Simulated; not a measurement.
# ZrS3 (layers cut from the bulk crystal): converging the G0W0 gap, part 2 of 2

Aim: see how the G0W0 gap of ZrS3 (layers cut from the bulk crystal) on PBE moves with empty bands and screening cutoff, and what each rung costs.

G0W0 on PBE, plane waves, PAW; PAW set soft_1. Known limits of the many-body steps: not at the basis limit; coarse mesh for a sheet; no spin-orbit coupling.

So far. Step 5 (813 empty bands, screening to 67.5 eV): Against the run with 4×4×1 mesh, 442 empty bands, screening to 45 eV, PAW set soft_1 files, the gap moves by +0.06 eV. Step 6 (Changing the k mesh: 2×4×1 mesh, 205 empty bands …): Against the run with 4×4×1 mesh, 205 empty bands, screening to 27 eV, PAW set soft_1 files, the gap moves by +0.007 eV, while the start moved by +0.09 eV. A band edge is found at another k point on this mesh.

**7. Changing the k mesh: 2×2×1 mesh, 205 empty bands, screening to 27 eV, PAW set soft_1 files**

input.yaml

```yaml
crystal:
  lattice:
    - [5.1089150974, 0.0, 0.0]
    - [0.0, 3.6117255699, 0.0]
    - [0.0, 0.0, 35.0]
  atoms:
    - { symbol: S, position: [0.8797050405, 0.75, 0.4157872515] }
    - { symbol: S, position: [0.4714491674, 0.75, 0.4158064238] }
    - { symbol: Zr, position: [0.6756376397, 0.25, 0.4605983688] }
    - { symbol: S, position: [0.175629567, 0.25, 0.4859499107] }
    - { symbol: S, position: [0.675641243, 0.75, 0.5140500893] }
    - { symbol: Zr, position: [0.1756331703, 0.75, 0.5394016312] }
    - { symbol: S, position: [0.3798216426, 0.25, 0.5841935762] }
    - { symbol: S, position: [0.9715657695, 0.25, 0.5842127485] }
  periodic: [true, true, false]
kpoints:
  mp_grid: { grid: [2, 2, 1] }
hamiltonian:
  xc: pbe
  pseudopotentials: { kind: paw, paw: { folder: soft_1 } }
scf:
  occupations: { method: fixed }
gw:
  n_empty_bands: 205
  ecut_chi: 27.0
  qp_bands: [v2, c2]
  qp_kpoints: band_edges
  screening: { model: contour_deformation }
```

Launch:

```
$ dft run input.yaml --threads 4 --pin off --max-ram 17510MiB --backend cpu --events-out ev --progress --plain --runs-dir out
```

Numbers of over 12 decimals in the logs are rounded to 6 here.

The program printed:

```text
[...]
Crystal: 8 atoms, lattice volume = 645.820 Å³
Basis set: ecut = 420 eV, 12585 PW (Γ)
Bands: 38, of which v1, the nominal top of the filled ones, is band 30 counted from 1 (29 counted from 0)
Symmetry: 4 space group operations
[...]
k-points: 4
[...]
2    31     -4.5208    -9.6339    -4.0572   -14.6309  0.7341    -3.5228    -3.5810  root
     2    32     -4.5202    -9.6338    -4.0583   -14.6317  0.7341    -3.5225    -3.5806  root
     3    29     -6.9137   -17.6878     2.7001   -15.0777  0.7202    -6.8240    -6.8236  root
     3    30     -6.9137   -17.6878     2.7001   -15.0777  0.7202    -6.8240    -6.8236  root
     3    31     -4.2033    -9.6575    -3.8129   -14.4820  0.7278    -3.1072    -3.1917  root
     3    32     -4.2033    -9.6575    -3.8129   -14.4820  0.7278    -3.1072    -3.1917  root
[key lines of the parts left out:]
SCF converged after 10 iterations
Free energy (F): -13788.973252 eV
Fermi energy:    -6.036491 eV
```

Elapsed: 23 s, on 4 threads of Arm Neoverse V2, shared host; peak memory 1.9 GiB; 90 s of CPU time.

This step gave:

```
bands summed                                 : 235
plane waves in the screening matrix          : 219
G0W0 gap on the mesh                         : 1.814 eV
k of the valence top                         : 0, 0, 0
k of the conduction bottom                   : 0, 0, 0
starting gap on the mesh                     : 1.154 eV
least direct G0W0 gap on the computed points : 1.814 eV
```

Against the run with 2×4×1 mesh, 205 empty bands, screening to 27 eV, PAW set soft_1 files, the gap moves by −0.30 eV, while the start moved by −0.03 eV.

**8. Changing the k mesh: 4×6×1 mesh, 205 empty bands, screening to 27 eV, PAW set soft_1 files**

Edit input.yaml of step 7 so:

```diff
@@ -16,3 +16,3 @@
 kpoints:
-  mp_grid: { grid: [2, 2, 1] }
+  mp_grid: { grid: [4, 6, 1] }
 hamiltonian:
```

The program printed:

```text
[...]
Crystal: 8 atoms, lattice volume = 645.820 Å³
Basis set: ecut = 420 eV, 12585 PW (Γ)
Bands: 38, of which v1, the nominal top of the filled ones, is band 30 counted from 1 (29 counted from 0)
Symmetry: 4 space group operations
[...]
k-points: 12 of 24
[...]
1    32     -3.6826   -10.2606    -4.0934   -15.6230  0.7495    -2.3456    -2.4136  root
[...]
9    29     -6.5578   -17.7742     2.3077   -15.3881  0.7501    -6.6363    -6.6361  root
     9    30     -6.5578   -17.7742     2.3077   -15.3881  0.7501    -6.6363    -6.6361  root
     9    31     -4.3764   -10.0095    -3.3141   -14.5229  0.7600    -3.1269    -3.1771  root
     9    32     -4.3759   -10.0100    -3.3139   -14.5232  0.7600    -3.1264    -3.1767  root
[key lines of the parts left out:]
SCF converged after 9 iterations
Free energy (F): -13789.901820 eV
Fermi energy:    -5.966777 eV
```

Run time: 2.3 min. Hardware: 4 threads; peak memory 2.2 GiB.

This step gave:

| Item | Value |
| --- | --- |
| bands summed | 235 |
| plane waves in the screening matrix | 219 |
| G0W0 gap on the mesh | 2.221 eV |
| k of the valence top | 0.25, 0, 0 |
| k of the conduction bottom | 0, 0, 0 |
| starting gap on the mesh | 1.098 eV |
| least direct G0W0 gap on the computed points | 2.268 eV |

Against the run with 2×2×1 mesh, 205 empty bands, screening to 27 eV, PAW set soft_1 files, the gap moves by +0.41 eV, while the start moved by −0.06 eV. A band edge is found at another k point on this mesh.

**9. The runs together**

Times are wall times on 4 threads of Arm Neoverse V2, shared host, good to a factor of about two.

| mesh | files | frequency | bands summed | cutoff (eV) | start (eV) | G0W0 (eV) | time | host memory (GiB) |
| --- | --- | --- | --- | --- | --- | --- | --- | --- |
| 4×4×1 | PAW set soft_1 | contour deformation | 102 | 13.5 | 1.093 | 2.410 | 32 s | 1.1 |
| 4×4×1 | PAW set soft_1 | contour deformation | 235 | 27 | 1.093 | 2.110 | 69 s | 2.0 |
| 4×4×1 | PAW set soft_1 | contour deformation | 472 | 45 | 1.093 | 2.140 | 3.8 min | 4.0 |
| 4×4×1 | PAW set soft_1 | contour deformation | 843 | 67.5 | 1.093 | 2.199 | 12 min | 7.9 |
| 2×4×1 | PAW set soft_1 | contour deformation | 235 | 27 | 1.180 | 2.117 | 39 s | 2.0 |
| 2×2×1 | PAW set soft_1 | contour deformation | 235 | 27 | 1.154 | 1.814 | 23 s | 1.9 |
| 4×6×1 | PAW set soft_1 | contour deformation | 235 | 27 | 1.098 | 2.221 | 2.3 min | 2.2 |

The parts of the quasiparticle energy at the two band edges (eV; QP = start + Σx + Σc − Vxc):

| run | edge | start | Σx | Σc | Vxc | Z | QP |
| --- | --- | --- | --- | --- | --- | --- | --- |
| 102 bands | valence top | -5.96 | -18.36 | 2.48 | -16.09 | 0.77 | -5.75 |
| 102 bands | conduction bottom | -4.87 | -9.28 | -3.41 | -14.21 | 0.78 | -3.34 |
| 235 bands | valence top | -5.96 | -18.36 | 2.32 | -16.09 | 0.75 | -5.91 |
| 235 bands | conduction bottom | -4.87 | -9.28 | -3.87 | -14.21 | 0.76 | -3.80 |
| 472 bands | valence top | -5.96 | -18.36 | 2.09 | -16.09 | 0.74 | -6.14 |
| 472 bands | conduction bottom | -4.87 | -9.28 | -4.07 | -14.21 | 0.76 | -4.00 |
| 843 bands | valence top | -5.96 | -18.36 | 1.87 | -16.09 | 0.74 | -6.35 |
| 843 bands | conduction bottom | -4.87 | -9.28 | -4.22 | -14.21 | 0.75 | -4.15 |

**10. Results**

* 102 bands, 13.5 eV: 2.410 eV
* 235 bands, 27 eV: 2.110 eV
* 472 bands, 45 eV: 2.140 eV
* 843 bands, 67.5 eV: 2.199 eV
* estimated limit in bands and cutoff: 2.27 eV
* mesh and start: 4×4×1, PBE

A line in one over the bands through the two highest rungs gives 2.27 eV, +0.08 eV from the top rung; the pair below gives 2.17 eV, in fair agreement. The rungs stand 0.14 eV (102 bands), 0.16 eV (235 bands), 0.13 eV (472 bands) and 0.08 eV (843 bands) from it. From 102 to 843 bands the gap moves by −0.21 eV while the time grows 23-fold. Σc changes by −0.61 eV at the valence top and −0.82 eV at the conduction bottom, so the levels themselves move more than the gap between them. On the 2×4×1 mesh in place of 4×4×1 the gap differs by +0.01 eV, of which +0.09 eV is already in the start. On the 2×2×1 mesh in place of 4×4×1 the gap differs by −0.30 eV, of which +0.06 eV is already in the start. On the 4×6×1 mesh in place of 4×4×1 the gap differs by +0.11 eV, of which +0.01 eV is already in the start. The mesh in the plane is coarse for a sheet; gap and any exciton binding can still move on denser ones. The many-body steps are scalar-relativistic: spin-orbit coupling is not in them.

[Paths, hosts, dates, memory and timing lines, banners, echoed tables and standing remarks are left out of the program output.]

[Logs are printed without paths, hosts, clocks, repeated set-up lines and the standing remarks that a program may print on its own settings, such as how far it seeks lower states.]

[Runs of the session that timed out or met a known fault of the program may be left out.]

[Cells called generated may have been cut or substituted from an entry of the Crystallography Open Database or the Materials Project.]

[Hosts, paths, dates, database ids (printed as entryN), source tags and the programs' standing remarks are cut or masked in the printed files.]
